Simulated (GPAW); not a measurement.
# TlCl (Pm-3m): changed settings of a GW run in GPAW

Aim: change inputs of a GW run on TlCl (Pm-3m) and see what moves.

Calculated with GPAW 26.7.0; LDA and many-body steps on it, plane waves.

The database entry behind the starting cell differs from later determinations by our own check (0.1 to 0.3 % short, probably kX units), so it need not match the best structure at ambient conditions.

**1. The structure**

It takes space group Pm-3m (No. 221, cubic). Conventional cell: a = 3.834 Å, b = 3.834 Å, c = 3.834 Å, α = 90.00°, β = 90.00°, γ = 90.00°. Nearest to Tl lie 8 Cl at 3.32 Å. Nearest to Cl lie 8 Tl at 3.32 Å. Farther neighbours and most contacts between anions are not listed.

As a file:

```xyz
2
Lattice="3.8340 0.0000 0.0000 0.0000 3.8340 0.0000 0.0000 0.0000 3.8340" Properties=species:S:1:pos:R:3 pbc="T T T"
Tl    0.0000    0.0000    0.0000
Cl    1.9170    1.9170    1.9170
```

The cell and positions come from the Crystallography Open Database and are kept as given unless a step says otherwise. Spin-orbit coupling is left out unless a step names it.

**2. Base**

This step: GPAW 26.7.0; G0W0 on LDA, plane waves, PAW.

Now the one-shot GW correction: screening in the RPA, then the self-energy of the levels asked for.

run.py

```python
import json
import numpy as np
from gpaw.mpi import world
from gpaw.response.g0w0 import G0W0

gw = G0W0('full.gpw',
    filename='gw',
    kpts=[0, 4],
    bands=(8, 12),
    ecut=60,
    nbands=59,
    integrate_gamma='WS',
    ppa=True)
gw.calculate()
res = {mode: {k: v for k, v in r.items() if k != 'sigma_eskwn'}
       for mode, r in gw.all_results.items()}

if world.rank == 0:
    with open('result.json', 'w') as f:
        json.dump(res, f, default=lambda x: x.tolist())
```

Started as:

```console
mpirun -n 4 gpaw python run.py
```

Numbers of over 12 decimals in the logs are rounded to 6 here.

What it wrote:

```text
Using integrator: PointIntegrator
FrequencyGridDescriptor(from 0.000+0.000j to 0.000+27.211j eV, 2 points)
Nonperiodic BCs:  [False False False]
Using integrator: PointIntegrator
FrequencyGridDescriptor(from 0.000+0.000j to 0.000+27.211j eV, 2 points)
Nonperiodic BCs:  [False False False]
  ___  _ _ _
 |   || | | |
 | | || | | |
 |__ ||_____|
 |___|

BZ k-points: Symmetries present (total): 48

  [... matrices ...]
64 k-points: 4 x 4 x 4 Monkhorst-Pack grid + [1/8,1/8,1/8]
10 k-points in the irreducible part of the Brillouin zone
       k-points in crystal coordinates                weights
   0:     0.00000000    0.00000000    0.00000000          1/64
   1:     0.25000000    0.00000000    0.00000000          6/64
   2:     0.25000000    0.25000000    0.00000000         12/64
   3:     0.25000000    0.25000000    0.25000000          8/64
   4:     0.50000000    0.00000000    0.00000000          3/64
   5:     0.50000000    0.25000000    0.00000000         12/64
   6:     0.50000000    0.25000000    0.25000000         12/64
   7:     0.50000000    0.50000000    0.00000000          3/64
   8:     0.50000000    0.50000000    0.25000000          6/64
   9:     0.50000000    0.50000000    0.50000000          1/64

Distributing spins, k-points and bands (1 x 2 x 4) over 4 processes
Number of blocks: 1

Quasi particle states:
k-points (IBZ indices): [0, 4]
Band range: (8, 12)
  [... matrices ...]
Computational parameters:
Plane wave cut-off: 60 eV
Number of bands: 59
Coulomb cutoff: None
Broadening: 0.1 eV

fxc modes: GW
Kernel: RPA
Using Godby-Needs plasmon-pole approximation:
  Fitting energy: i*E0, E0 = 1.000 Hartree
Summing all q:

Calculating screened Coulomb potential
No Coulomb truncation
FrequencyGridDescriptor(from 0.000+0.000j to 0.000+27.211j eV, 2 points)
Removing empty qpoint cache files...

Calculating chi0 body with:
    Ground state adapter containing:
    Number of spins: 1
    Number of kpoints: 64
    Number of irreducible kpoints: 10
    Number of completely occupied states: 10
    Number of partially occupied states: 10
    Occupied states memory: 1.220703125 M / cpu

    Linear response parametrization:
    q_c: [0.0, 0.0, 0.0]
    Number of frequency points: 2
    Planewave cutoff: 60.0
    Number of bands: 59
    Number of planewaves: 57
    Broadening (eta): 1e-06
    comm.size: 4
    kncomm.size: 4
    blockcomm.size: 1

    Memory estimate of potentially large arrays:
        chi0_wGG: 0.099152 M / cpu
Integrating chi0 body.

Symmetries of q_c:
    Direct symmetries (Uq -> q): 48
    Indirect symmetries (TUq -> q): 0
In total 48 allowed symmetries.

  [... matrices ...]
10 groups of equivalent kpoints. 84.375% reduction.

Integral kind: response function
Integrating chi0 head and wings.

Symmetries of q_c:
    Direct symmetries (Uq -> q): 48
    Indirect symmetries (TUq -> q): 0
In total 48 allowed symmetries.

  [... matrices ...]
10 groups of equivalent kpoints. 84.375% reduction.

Integral kind: response function wings

Calculating chi0 body with:
    Ground state adapter containing:
    Number of spins: 1
    Number of kpoints: 64
    Number of irreducible kpoints: 10
    Number of completely occupied states: 10
    Number of partially occupied states: 10
    Occupied states memory: 1.220703125 M / cpu

    Linear response parametrization:
[... the further q-points ...]

Results:
f:      Occupation numbers
eps:     KS-eigenvalues [eV]
vxc:     KS vxc [eV]
exx:     Exact exchange [eV]
sigma:   Self-energies [eV]
dsigma:  Self-energy derivatives
Z:       Renormalization factors
qp:      QP-energies [eV]

k-point 0 (0): (0.000, 0.000, 0.000)                GW
band       f     eps     vxc     exx   sigma  dsigma       Z      qp
                                                                   GW
   8   1.000   1.430 -15.960 -20.008   3.383  -0.297   0.771   0.917
   9   1.000   1.430 -15.960 -20.008   3.383  -0.297   0.771   0.917
  10   0.000  10.545 -10.161  -5.264  -3.956  -0.213   0.825  11.321
  11   0.000  10.545 -10.161  -5.264  -3.956  -0.213   0.825  11.321

k-point 1 (4): (0.500, 0.000, 0.000)                GW
band       f     eps     vxc     exx   sigma  dsigma       Z      qp
                                                                   GW
   8   1.000   1.886 -16.985 -20.928   3.345  -0.294   0.773   1.424
   9   1.000   2.965 -17.515 -19.813   2.094  -0.259   0.794   2.803
  10   0.000   4.786 -10.928  -7.035  -2.894  -0.206   0.829   5.614
  11   0.000   9.289 -11.798  -6.634  -3.604  -0.210   0.826  10.579
```

The job ended after 14 s (4 MPI ranks of Intel Xeon 6975P-C (Granite Rapids), shared host; peak memory 1.1 GiB).

This step gave:

| Item | Value |
| --- | --- |
| G0W0 gap on the points computed | 2.811 eV |
| least direct G0W0 gap on the computed points | 2.811 eV |
| Z at the valence top | 0.7943 |
| Z at the conduction bottom | 0.8293 |
| starting gap on the mesh | 1.821 eV |
| k of the valence top | 0.5, 0, 0 |
| k of the conduction bottom | 0.5, 0, 0 |

The gap on the mesh goes from 1.82 eV to 2.81 eV, a correction of +0.99 eV.

**3. Fewer bands**

Changes to run.py since step 2:

```diff
@@ -9,4 +9,4 @@
     bands=(8, 12),
-    ecut=60,
-    nbands=59,
+    ecut=80,
+    nbands=14,
     integrate_gamma='WS',
```

Started as:

```console
mpirun -n 4 gpaw python run.py
```

What it wrote:

```text
Using integrator: PointIntegrator
FrequencyGridDescriptor(from 0.000+0.000j to 0.000+27.211j eV, 2 points)
Nonperiodic BCs:  [False False False]
Using integrator: PointIntegrator
FrequencyGridDescriptor(from 0.000+0.000j to 0.000+27.211j eV, 2 points)
Nonperiodic BCs:  [False False False]
  ___  _ _ _
 |   || | | |
 | | || | | |
 |__ ||_____|
 |___|

BZ k-points: Symmetries present (total): 48

  [... matrices ...]
64 k-points: 4 x 4 x 4 Monkhorst-Pack grid + [1/8,1/8,1/8]
10 k-points in the irreducible part of the Brillouin zone
       k-points in crystal coordinates                weights
   0:     0.00000000    0.00000000    0.00000000          1/64
   1:     0.25000000    0.00000000    0.00000000          6/64
   2:     0.25000000    0.25000000    0.00000000         12/64
[...]
8:     0.50000000    0.50000000    0.25000000          6/64
   9:     0.50000000    0.50000000    0.50000000          1/64

Distributing spins, k-points and bands (1 x 2 x 4) over 4 processes
Number of blocks: 1

Quasi particle states:
k-points (IBZ indices): [0, 4]
Band range: (8, 12)
  [... matrices ...]
Computational parameters:
Plane wave cut-off: 80 eV
Number of bands: 14
Coulomb cutoff: None
Broadening: 0.1 eV

fxc modes: GW
Kernel: RPA
Using Godby-Needs plasmon-pole approximation:
  Fitting energy: i*E0, E0 = 1.000 Hartree
Summing all q:

Calculating screened Coulomb potential
No Coulomb truncation
FrequencyGridDescriptor(from 0.000+0.000j to 0.000+27.211j eV, 2 points)
Removing empty qpoint cache files...

Calculating chi0 body with:
    Ground state adapter containing:
    Number of spins: 1
    Number of kpoints: 64
    Number of irreducible kpoints: 10
    Number of completely occupied states: 10
    Number of partially occupied states: 10
[...]
Number of frequency points: 2
    Planewave cutoff: 80.0
    Number of bands: 14
    Number of planewaves: 81
    Broadening (eta): 1e-06
    comm.size: 4
    kncomm.size: 4
    blockcomm.size: 1

    Memory estimate of potentially large arrays:
        chi0_wGG: 0.200226 M / cpu
Integrating chi0 body.

Symmetries of q_c:
    Direct symmetries (Uq -> q): 48
    Indirect symmetries (TUq -> q): 0
In total 48 allowed symmetries.

  [... matrices ...]
10 groups of equivalent kpoints. 84.375% reduction.

Integral kind: response function
Integrating chi0 head and wings.

Symmetries of q_c:
    Direct symmetries (Uq -> q): 48
    Indirect symmetries (TUq -> q): 0
In total 48 allowed symmetries.

  [... matrices ...]
10 groups of equivalent kpoints. 84.375% reduction.

Integral kind: response function wings

Calculating chi0 body with:
    Ground state adapter containing:
    Number of spins: 1
    Number of kpoints: 64
    Number of irreducible kpoints: 10
    Number of completely occupied states: 10
    Number of partially occupied states: 10
    Occupied states memory: 1.220703125 M / cpu

    Linear response parametrization:
[... the further q-points ...]

Results:
f:      Occupation numbers
eps:     KS-eigenvalues [eV]
vxc:     KS vxc [eV]
exx:     Exact exchange [eV]
sigma:   Self-energies [eV]
dsigma:  Self-energy derivatives
Z:       Renormalization factors
qp:      QP-energies [eV]

k-point 0 (0): (0.000, 0.000, 0.000)                GW
band       f     eps     vxc     exx   sigma  dsigma       Z      qp
                                                                   GW
   8   1.000   1.430 -15.960 -20.008   4.238  -0.348   0.742   1.571
   9   1.000   1.430 -15.960 -20.008   4.233  -0.348   0.742   1.566
  10   0.000  10.545 -10.161  -5.264  -2.048  -0.185   0.844  12.949
[...]
k-point 1 (4): (0.500, 0.000, 0.000)                GW
band       f     eps     vxc     exx   sigma  dsigma       Z      qp
                                                                   GW
[...]
10   0.000   4.786 -10.928  -7.035  -1.654  -0.200   0.834   6.653
  11   0.000   9.289 -11.798  -6.634  -1.956  -0.204   0.831  11.954
```

Wall time 10 s (4 MPI ranks); peak memory 1.1 GiB.

Numbers from this step:

```yaml
g0w0_gap_on_the_points_computed: 3.141 eV
least_direct_g0w0_gap_on_the_computed_points: 3.141 eV
z_at_the_valence_top: 0.7824
z_at_the_conduction_bottom: 0.8336
starting_gap_on_the_mesh: 1.821 eV
k_of_the_valence_top: 0.5, 0, 0
k_of_the_conduction_bottom: 0.5, 0, 0
```

**4. Correction for sheets without truncation**

Changes to run.py since step 3:

```diff
@@ -10,5 +10,6 @@
     ecut=80,
-    nbands=14,
-    integrate_gamma='WS',
-    ppa=True)
+    nbands=91,
+    integrate_gamma='sphere',
+    ppa=True,
+    q0_correction=True)
 gw.calculate()
```

Started as:

```console
mpirun -n 4 gpaw python run.py
```

What it wrote:

```text
Using integrator: PointIntegrator
FrequencyGridDescriptor(from 0.000+0.000j to 0.000+27.211j eV, 2 points)
Nonperiodic BCs:  [False False False]
Using integrator: PointIntegrator
FrequencyGridDescriptor(from 0.000+0.000j to 0.000+27.211j eV, 2 points)
Nonperiodic BCs:  [False False False]

--- the script ended with ---
AssertionError
```

The job ended after 14 s (4 MPI ranks; peak memory 0.57 GiB).

The run stopped with an error after 14 s.

The fault put into this input: correction for sheets without truncation.

**5. Side by side**

Times are wall times on 4 MPI ranks of Intel Xeon 6975P-C (Granite Rapids), shared host, good to a factor of about two.

| run | mesh | bands | screening cutoff (eV) | DFT gap (eV) | gap on the mesh (eV) | direct (eV) | time |
| --- | --- | --- | --- | --- | --- | --- | --- |
| base | 4×4×4 | 59 | 60 | 1.821 | 2.811 | 2.811 | 14 s |
| fewer bands | 4×4×4 | 14 | 80 | 1.821 | 3.141 | 3.141 | 10 s |

**6. What came out**

| Quantity | Value |
| --- | --- |
| base | 2.811 eV |
| fewer bands | 3.141 eV |
| known limits | not at the basis limit; no spin-orbit coupling; coarse k mesh |

**Reading.** Fewer bands: +0.330 eV against base (keys changed: ecut_chi and nbands; the shift is their joint effect). Bands and cutoff are finite, so the gap is not at the basis limit. The miss can reach some tenths of an eV and take either sign; the mesh is an error of its own. These stock PAW sets were not made for GW. In the G0W0 runs levels were corrected at 2 k points alone, so a gap called «on the mesh» is the least over those, and an edge elsewhere would be missed. The 4×4×4 mesh is coarse for this cell, which bears on the long-range parts of exchange and screening. Where an edge is built on 6p states of lead, bismuth or thallium, scalar-relativistic gaps usually stand too wide, by a few tenths to over one eV. The many-body steps are scalar-relativistic: spin-orbit coupling is not in them.

[Paths, hosts, dates, memory and timing lines, banners, echoed tables and standing remarks are left out of the program output.]

[Logs are printed without paths, hosts, clocks, repeated set-up lines and the standing remarks that a program may print on its own settings, such as how far it seeks lower states.]

[Runs of the session that timed out or met a known fault of the program may be left out.]

[Hosts, paths, dates, database ids (printed as entryN), source tags and the programs' standing remarks are cut or masked in the printed files.]
